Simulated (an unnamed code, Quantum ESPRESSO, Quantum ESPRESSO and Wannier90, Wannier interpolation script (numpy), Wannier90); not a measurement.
# TiPd: spin Hall conductivity from Wannier functions

Wanted: a Wannier model of TiPd with spin–orbit coupling and its spin Hall conductivity.

Main program and level: Quantum ESPRESSO and Wannier90; PBE, plane waves, spinors with spin–orbit coupling; Wannier interpolation.

In doubt: a PseudoDojo file used here is known to give poor structures and forces, which bears on pressures, cells, forces and phonons.

### Step 1. The starting structure

It takes space group Pm-3m (No. 221, cubic). Conventional cell: a = 3.180 Å, b = 3.180 Å, c = 3.180 Å, α = 90.00°, β = 90.00°, γ = 90.00°. Ti has 8 Pd at 2.75 Å nearest. Pd has 8 Ti at 2.75 Å nearest. Farther neighbours are not listed.

The cell is taken from the Crystallography Open Database. 

### Step 2. Self-consistent run

A spin Hall current needs spin–orbit coupling here, so the states are spinors from the start. The run fixes the density and the energy scale for the windows of the Wannier step.

Contents of scf.in:

```
&control
  calculation = 'scf', prefix = 'w', outdir = './tmp', pseudo_dir = './pseudo'
/
&system
  ibrav = 0, nat = 2, ntyp = 2
  ecutwfc = 71
  occupations = 'smearing', smearing = 'fd', degauss = 0.003675
  nbnd = 55
  noncolin = .true., lspinorb = .true.
/
&electrons
  conv_thr = 1e-09, mixing_beta = 0.4, mixing_mode = 'local-TF', electron_maxstep = 100
/
CELL_PARAMETERS angstrom
 3.18000000 0.00000000 0.00000000
 0.00000000 3.18000000 0.00000000
 0.00000000 0.00000000 3.18000000
ATOMIC_SPECIES
 Ti 1.0 Ti.upf
 Pd 1.0 Pd.upf
ATOMIC_POSITIONS crystal
 Ti 0.50000000 0.50000000 0.50000000
 Pd 0.00000000 0.00000000 0.00000000
K_POINTS automatic
 9 9 9 0 0 0
```

Run with:

```bash
$ OMP_NUM_THREADS=1 mpirun -n 2 pw.x -nk 2 -in scf.in > scf.out
```

The log of the run:

```text
[excerpt: banner, timings and solver notes left out]
Program PWSCF v.7.5 starts
     bravais-lattice index     =            0
     lattice parameter (alat)  =       6.0093  a.u.
     unit-cell volume          =     217.0091 (a.u.)^3
     number of atoms/cell      =            2
     number of atomic types    =            2
     number of electrons       =        30.00
     number of Kohn-Sham states=           55
     kinetic-energy cutoff     =      71.0000  Ry
     charge density cutoff     =     284.0000  Ry
     scf convergence threshold =      1.0E-09
     mixing beta               =       0.4000
     number of iterations used =            8  local-TF  mixing
     Exchange-correlation= PBE
                           (   1   4   3   4   0   0   0)
     Non magnetic calculation with spin-orbit
     celldm(1)=   6.009329  celldm(2)=   0.000000  celldm(3)=   0.000000
     celldm(4)=   0.000000  celldm(5)=   0.000000  celldm(6)=   0.000000
     crystal axes: (cart. coord. in units of alat)
               a(1) = (   1.000000   0.000000   0.000000 )
               a(2) = (   0.000000   1.000000   0.000000 )
               a(3) = (   0.000000   0.000000   1.000000 )
     reciprocal axes: (cart. coord. in units 2 pi/alat)
               b(1) = (  1.000000  0.000000  0.000000 )
               b(2) = (  0.000000  1.000000  0.000000 )
               b(3) = (  0.000000  0.000000  1.000000 )
     PseudoPot. # 1 for Ti read from file:
     ./pseudo/Ti.upf
     Pseudo is Norm-conserving + core correction, Zval = 12.0
     Generated using ONCVPSP code by D. R. Hamann
     PseudoPot. # 2 for Pd read from file:
     ./pseudo/Pd.upf
     Pseudo is Norm-conserving + core correction, Zval = 18.0
     Generated using ONCVPSP code by D. R. Hamann
     atomic species   valence    mass     pseudopotential
     Ti               12.00     1.00000     Ti( 1.00)
     Pd               18.00     1.00000     Pd( 1.00)
     48 Sym. Ops., with inversion, found
   Cartesian axes
     site n.     atom                  positions (alat units)
         1        Ti     tau(   1) = (   0.5000000   0.5000000   0.5000000  )
         2        Pd     tau(   2) = (   0.0000000   0.0000000   0.0000000  )
     number of k points=    35  Fermi-Dirac smearing, width (Ry)=  0.0037
                       cart. coord. in units 2pi/alat
        k(    1) = (   0.0000000   0.0000000   0.0000000), wk =   0.0013717
        k(    2) = (   0.0000000   0.0000000   0.1111111), wk =   0.0082305
[... cut ...]
   -32.4586 -32.4586 -17.2431 -17.2431 -16.6011 -16.6011 -16.5777 -16.5777
    12.3633  12.3633  12.6916  12.6916  12.8823  12.8823  13.8268  13.8268
    13.9739  13.9739  15.1692  15.1692  16.1912  16.1912  16.6464  16.6464
    18.5494  18.5494  18.9748  18.9748  21.1683  21.1683  22.4199  22.4199
    25.0453  25.0453  25.4834  25.4834  27.0512  27.0512  27.2504  27.2504
    29.5916  29.5916  31.2125  31.2125  39.6086  39.6086  40.1164
          k = 0.3333 0.4444 0.4444 (  2210 PWs)   bands (ev):
   -68.0859 -68.0859 -40.4996 -40.4996 -36.9294 -36.9294 -32.4693 -32.4693
   -32.4613 -32.4613 -17.2520 -17.2520 -16.6107 -16.6107 -16.5869 -16.5869
    12.3589  12.3589  12.6321  12.6321  12.8092  12.8092  13.7930  13.7930
    14.7503  14.7503  15.3214  15.3214  15.9548  15.9548  16.2393  16.2393
    18.7918  18.7918  19.1861  19.1861  22.1219  22.1219  22.9286  22.9286
    24.0956  24.0956  25.3261  25.3261  26.4209  26.4209  27.8923  27.8923
    28.0316  28.0316  29.5706  29.5706  40.9251  40.9258  41.1982
          k = 0.4444 0.4444 0.4444 (  2230 PWs)   bands (ev):
   -68.0855 -68.0855 -40.4967 -40.4967 -36.9313 -36.9313 -32.4681 -32.4681
   -32.4680 -32.4680 -17.2612 -17.2612 -16.6092 -16.6092 -16.6089 -16.6089
    12.4951  12.4951  12.5525  12.5525  12.7474  12.7474  14.6760  14.6760
    14.7111  14.7111  15.1917  15.1917  15.7165  15.7165  15.7874  15.7874
    19.2032  19.2032  19.2043  19.2043  23.2671  23.2671  24.1474  24.1474
    24.5556  24.5556  24.5948  24.5948  26.2251  26.2251  26.3751  26.3751
    26.6525  26.6525  27.9614  27.9614  43.4047  43.4086  43.4260
     the Fermi energy is    17.0241 ev
!    total energy              =    -389.72277431 Ry
     estimated scf accuracy    <          8.9E-10 Ry
     smearing contrib. (-TS)   =      -0.00243000 Ry
     internal energy E=F+TS    =    -389.72034431 Ry
     The total energy is F=E-TS. E is the sum of the following terms:
     one-electron contribution =    -132.91298215 Ry
     hartree contribution      =      81.56798394 Ry
     xc contribution           =     -59.75995689 Ry
     ewald contribution        =    -278.61538920 Ry
     convergence has been achieved in  13 iterations
     XML data file, charge density, pseudopotentials, collected wavefunctions
     Called by init_run:
     Called by electrons:
     Called by c_bands:
     Called by *egterg:
     Called by h_psi:
                                        0.00s GPU  (     685 calls)
     General routines
     Parallel routines
=------------------------------------------------------------------------------=
   JOB DONE.
=------------------------------------------------------------------------------=
=------------------------------------------------------------------------------=
   JOB DONE.
=------------------------------------------------------------------------------=
```

The job ended after 86 s (2 MPI ranks of Arm Neoverse V1, shared host; 2.9 min of CPU time).

Numbers from this step:

- Fermi energy: 17.02 eV

The run, held to time reversal, converged; its Fermi energy lies at 17.02 eV on this program's zero.

### Step 3. Reference path

A path that lies mostly off the mesh serves as the test of the interpolation.

Contents of bands.in:

```
&control
  calculation = 'bands', prefix = 'w', outdir = './tmp', pseudo_dir = './pseudo', verbosity = 'low'
/
&system
  ibrav = 0, nat = 2, ntyp = 2
  ecutwfc = 71
  occupations = 'smearing', smearing = 'fd', degauss = 0.003675
  nbnd = 55
  noncolin = .true., lspinorb = .true.
/
&electrons
  conv_thr = 1e-09, mixing_beta = 0.4, mixing_mode = 'local-TF', electron_maxstep = 100, diago_full_acc = .true.
/
CELL_PARAMETERS angstrom
 3.18000000 0.00000000 0.00000000
 0.00000000 3.18000000 0.00000000
 0.00000000 0.00000000 3.18000000
ATOMIC_SPECIES
 Ti 1.0 Ti.upf
 Pd 1.0 Pd.upf
ATOMIC_POSITIONS crystal
 Ti 0.50000000 0.50000000 0.50000000
 Pd 0.00000000 0.00000000 0.00000000
K_POINTS crystal_b
6
 0.00000000 0.00000000 0.00000000 10
 0.00000000 0.50000000 0.00000000 10
 0.50000000 0.50000000 0.00000000 10
 0.00000000 0.00000000 0.00000000 10
 0.50000000 0.50000000 0.50000000 10
 0.00000000 0.50000000 0.00000000 10
```

Run with:

```bash
$ OMP_NUM_THREADS=1 mpirun -n 2 pw.x -nk 2 -in bands.in > bands.out
```

The log of the run:

```text
[excerpt: banner, timings and solver notes left out]
[banner, memory and clock lines left out]
     bravais-lattice index     =            0
     lattice parameter (alat)  =       6.0093  a.u.
     unit-cell volume          =     217.0091 (a.u.)^3
     number of atoms/cell      =            2
     number of atomic types    =            2
     number of electrons       =        30.00
     number of Kohn-Sham states=           55
     kinetic-energy cutoff     =      71.0000  Ry
     charge density cutoff     =     284.0000  Ry
     Exchange-correlation= PBE
[...]
Error in routine cdiaghg (210):
     S matrix not positive definite
 %%%%%%%%%%%%%%%%%%%%%%%%%%%%%%%%%%%%%%%%%%%%%%%%%%%%%%%%%%%%%%%%%%%%%%%%%%%%%%
     stopping ...
MPI_ABORT was invoked on rank 0 in communicator MPI_COMM_WORLD
  Errorcode: 210
NOTE: invoking MPI_ABORT causes Open MPI to kill all MPI processes.
You may or may not see output from other processes, depending on
exactly when Open MPI kills them.
"abort". This may have caused other processes in the application to be
terminated by signals sent by prterun (as reported here).
"abort". This may have caused other processes in the application to be
terminated by signals sent by prterun (as reported here).
```

Run time: 27 s. Hardware: 2 MPI ranks.

The run ended with an error.

### Step 4. States on the Wannier mesh

This interface needs every point of a uniform mesh, without symmetry, and many empty states for the outer window.

Contents of nscf.in:

```
&control
  calculation = 'nscf', prefix = 'w', outdir = './tmp', pseudo_dir = './pseudo', verbosity = 'low'
/
&system
  ibrav = 0, nat = 2, ntyp = 2
  ecutwfc = 71
  occupations = 'smearing', smearing = 'fd', degauss = 0.003675
  nbnd = 90
  noncolin = .true., lspinorb = .true.
  nosym = .true., noinv = .true.
/
&electrons
  conv_thr = 1e-09, mixing_beta = 0.4, mixing_mode = 'local-TF', electron_maxstep = 100, diago_full_acc = .true.
/
CELL_PARAMETERS angstrom
 3.18000000 0.00000000 0.00000000
 0.00000000 3.18000000 0.00000000
 0.00000000 0.00000000 3.18000000
ATOMIC_SPECIES
 Ti 1.0 Ti.upf
 Pd 1.0 Pd.upf
ATOMIC_POSITIONS crystal
 Ti 0.50000000 0.50000000 0.50000000
 Pd 0.00000000 0.00000000 0.00000000
K_POINTS crystal
64
 0.0000000000 0.0000000000 0.0000000000 0.01562500
 0.0000000000 0.0000000000 0.2500000000 0.01562500
 0.0000000000 0.0000000000 0.5000000000 0.01562500
 ... (the rest of the uniform mesh)
```

Run with:

```bash
$ OMP_NUM_THREADS=1 mpirun -n 2 pw.x -nk 2 -in nscf.in > nscf.out
```

The log of the run:

```text
[excerpt: banner, timings and solver notes left out]
[banner, memory and clock lines left out]
     bravais-lattice index     =            0
     lattice parameter (alat)  =       6.0093  a.u.
     unit-cell volume          =     217.0091 (a.u.)^3
     number of atoms/cell      =            2
     number of atomic types    =            2
     number of electrons       =        30.00
     number of Kohn-Sham states=           90
     kinetic-energy cutoff     =      71.0000  Ry
     charge density cutoff     =     284.0000  Ry
[...]
37.4825  37.4825  43.6610  43.6610  43.8305  43.8305  43.8888  43.8888
    45.2905  45.2905  45.5106  45.5106  46.2441  46.2441  48.5716  48.5716
    51.0350  51.0350  51.0810  51.0810  55.3128  55.3128  55.4091  55.4091
    57.6135  57.6135  57.6664  57.6664  58.7390  58.7390  59.8893  59.8893
    60.6159  60.6159
     the Fermi energy is    17.0823 ev
     (compare with:    17.0241 eV, computed in scf)
     XML data file, pseudopotentials, collected wavefunctions
                                        0.00s GPU  (    1198 calls)
                                        0.00s GPU  (    1198 calls)
```

Run time: 3 min. Hardware: 2 MPI ranks.

### Step 5. Overlaps, projections and spin matrices

Overlaps between neighbouring points give spreads and the position operator; the spin matrices serve the spin current.

Contents of pw2wan.in:

```
&inputpp
  outdir = './tmp', prefix = 'w', seedname = 'w'
  write_mmn = .true., write_amn = .true., write_spn = .true., spn_formatted = .true.
/
```

Run with:

```bash
$ OMP_NUM_THREADS=1 mpirun -n 2 pw2wannier90.x -in pw2wan.in > pw2wannier90.out
```

The log of the run:

```text
[excerpt: banner, timings and solver notes left out]
[banner, memory and clock lines left out]
     Reading nscf_save data
     ./tmp/w.save/
     IMPORTANT: XC functional enforced from input :
     Exchange-correlation= PBE
                           (   1   4   3   4   0   0   0)
     Any further DFT definition will be discarded
     Please, verify this is what you really want
     Reading collected, re-writing distributed wavefunctions
      Spin CASE ( non-collinear )
  Wannier mode is: standalone
  -----------------
  *** Reading nnkp
  -----------------
[...]
0.500000    0.500000    0.500000  1  1  1    1.000000
[... cut ...]
  *** Compute  A projections
  Number of local k points =       64
  AMN calculated
  ---------------
  *** Compute  M
  ---------------
  Number of local k points =       64
  MMN calculated
  ------------------
  *** Compute  Spin
  ------------------
  Number of local k points =       64
  SPIN calculated
  *** Orbital terms are not computed
  *** SHC terms are not computed
  ----------------
  *** Write bands
  ----------------
  *** Plot info is not printed
  *** Parity info is not printed
  ------------
  *** Stop pp
  ------------
     Internal routines:
     Internal routines:
```

Wall time 41 s (2 MPI ranks).

### Step 6. Wannier90

Wannier90 first disentangles the subspace, then fixes the gauge.

Contents of w.win:

```
num_wann = 36
num_bands = 74
exclude_bands = 1-16
dis_win_max = 57.91
dis_froz_max = 20.02
dis_num_iter = 200
dis_conv_tol = 1e-7
dis_mix_ratio = 0.8
num_iter = 200
conv_tol = 1e-6
conv_window = 4
num_print_cycles = 50
guiding_centres = true
spinors = true
spn_formatted = true
write_u_matrices = true
begin projections
f=0.500000,0.500000,0.500000:s;p;d
f=0.000000,0.000000,0.000000:s;p;d
end projections
begin unit_cell_cart
ang
 3.18000000 0.00000000 0.00000000
 0.00000000 3.18000000 0.00000000
 0.00000000 0.00000000 3.18000000
end unit_cell_cart
begin atoms_frac
Ti 0.50000000 0.50000000 0.50000000
Pd 0.00000000 0.00000000 0.00000000
end atoms_frac
mp_grid = 4 4 4
begin kpoints
 0.0000000000 0.0000000000 0.0000000000
 0.0000000000 0.0000000000 0.2500000000
 0.0000000000 0.0000000000 0.5000000000
 ... (the rest of the uniform mesh)
end kpoints
```

Run with:

```bash
$ OMP_NUM_THREADS=1 mpirun -n 2 wannier90.x w > wannier90.out
```

The log of the run:

```text
[excerpt: banners, tables of k-points and intermediate centres left out]
                                    SYSTEM
                                    ------
                              Lattice Vectors (Ang)
                    a_1     3.180000   0.000000   0.000000
                    a_2     0.000000   3.180000   0.000000
                    a_3     0.000000   0.000000   3.180000
                   Unit Cell Volume:      32.15743  (Ang^3)
                        Reciprocal-Space Vectors (Ang^-1)
                    b_1     1.975844   0.000000   0.000000
                    b_2     0.000000   1.975844   0.000000
                    b_3     0.000000   0.000000   1.975844
 *----------------------------------------------------------------------------*
 |   Site       Fractional Coordinate          Cartesian Coordinate (Ang)     |
 +----------------------------------------------------------------------------+
 | ti   1   0.50000   0.50000   0.50000   |    1.59000   1.59000   1.59000    |
 | pd   1   0.00000   0.00000   0.00000   |    0.00000   0.00000   0.00000    |
 *----------------------------------------------------------------------------*
                                ------------
                                K-POINT GRID
                                ------------
             Grid size =  4 x  4 x  4      Total points =   64
 *---------------------------------- MAIN ------------------------------------*
 |  Number of Wannier Functions               :                36             |
 |  Number of Objective Wannier Functions     :                36             |
 |  Number of input Bloch states              :                74             |
[... cut ...]
  WF centre and spread    4  (  1.590038,  1.589913,  0.849915 )     1.02565997
  WF centre and spread    5  (  0.849909,  1.589987,  1.589964 )     1.02571644
  WF centre and spread    6  (  0.849916,  1.589676,  1.589964 )     1.02565202
  WF centre and spread    7  (  1.590017,  0.849924,  1.589907 )     1.02562499
  WF centre and spread    8  (  1.589680,  2.330092,  1.589917 )     1.02571222
  WF centre and spread    9  (  1.589962,  1.589911,  2.330084 )     1.02567112
  WF centre and spread   10  (  1.589954,  1.590086,  2.330085 )     1.02568509
  WF centre and spread   11  (  1.590000,  1.590000,  1.589995 )     0.71482754
  WF centre and spread   12  (  1.590001,  1.590000,  1.589998 )     0.71482405
  WF centre and spread   13  (  1.590000,  1.589999,  1.589998 )     0.71482517
  WF centre and spread   14  (  1.590000,  1.590002,  1.589996 )     0.71483097
  WF centre and spread   15  (  1.589978,  2.330089,  1.590090 )     1.02570082
  WF centre and spread   16  (  2.330077,  1.590325,  1.590042 )     1.02564617
  WF centre and spread   17  (  1.590000,  1.589993,  1.590000 )     0.71482676
  WF centre and spread   18  (  1.589985,  1.590001,  1.590000 )     0.71482738
  WF centre and spread   19  ( -0.000679,  0.719322, -0.000285 )     0.96855010
  WF centre and spread   20  ( -0.719314,  0.001332,  0.000553 )     0.96855140
  WF centre and spread   21  ( -0.000124,  0.000265,  0.719344 )     0.96862272
  WF centre and spread   22  ( -0.000540,  0.000272, -0.719348 )     0.96862777
  WF centre and spread   23  (  0.719353,  0.000634,  0.000105 )     0.96864431
  WF centre and spread   24  (  0.719332, -0.001120, -0.000495 )     0.96856673
  WF centre and spread   25  (  0.000585, -0.719331,  0.000242 )     0.96857095
  WF centre and spread   26  ( -0.001237, -0.719367, -0.000249 )     0.96865098
  WF centre and spread   27  (  0.000128, -0.000263, -0.719323 )     0.96859020
  WF centre and spread   28  (  0.000515, -0.000276,  0.719318 )     0.96858524
  WF centre and spread   29  ( -0.000003, -0.000001,  0.000012 )     0.66628549
  WF centre and spread   30  (  0.000016, -0.000000, -0.000041 )     0.66627722
  WF centre and spread   31  (  0.000001, -0.000005,  0.000032 )     0.66627913
  WF centre and spread   32  (  0.000000,  0.000003, -0.000017 )     0.66628452
  WF centre and spread   33  ( -0.719313, -0.000632, -0.000119 )     0.96856656
  WF centre and spread   34  (  0.001218,  0.719296,  0.000270 )     0.96857866
  WF centre and spread   35  (  0.000072, -0.000006, -0.000000 )     0.66627667
  WF centre and spread   36  (  0.000013, -0.000144,  0.000001 )     0.66628214
  Sum of centres and spreads ( 28.620004, 28.620001, 28.620000 )    32.21791068
         Spreads (Ang^2)       Omega I      =    26.656631028
        ================       Omega D      =     0.001854187
                               Omega OD     =     5.559425469
    Final Spread (Ang^2)       Omega Total  =    32.217910684
 Writing checkpoint file w.chk... done
 *---------------------------------------------------------------------------*
 |                               PLOTTING                                    |
 *---------------------------------------------------------------------------*
 *===========================================================================*
 *===========================================================================*
 All done: wannier90 exiting
```

Read from the output:

```yaml
gauge_invariant_spread: 26.66 Å²
diagonal_spread: 0.001854 Å²
off_diagonal_spread: 5.559 Å²
total_spread: 32.22 Å²
```

(Continued in part 2 of 2.)

[Logs and program files are shortened in this print: banners, set-up blocks, solver, clock and traceback lines can be left out without a mark of their own.]

[Logs are printed without paths, hosts, clocks, repeated set-up lines and the standing remarks that a program may print on its own settings, such as how far it seeks lower states.]

[Hosts, paths, dates, database ids (printed as entryN), source tags and the programs' standing remarks are cut or masked in the printed files.]

[Where a cell is said to come from a database of computed structures, the database is the Materials Project.]

[Lattice constants of own cells that a recipe calls measured were typed without a cited source.]
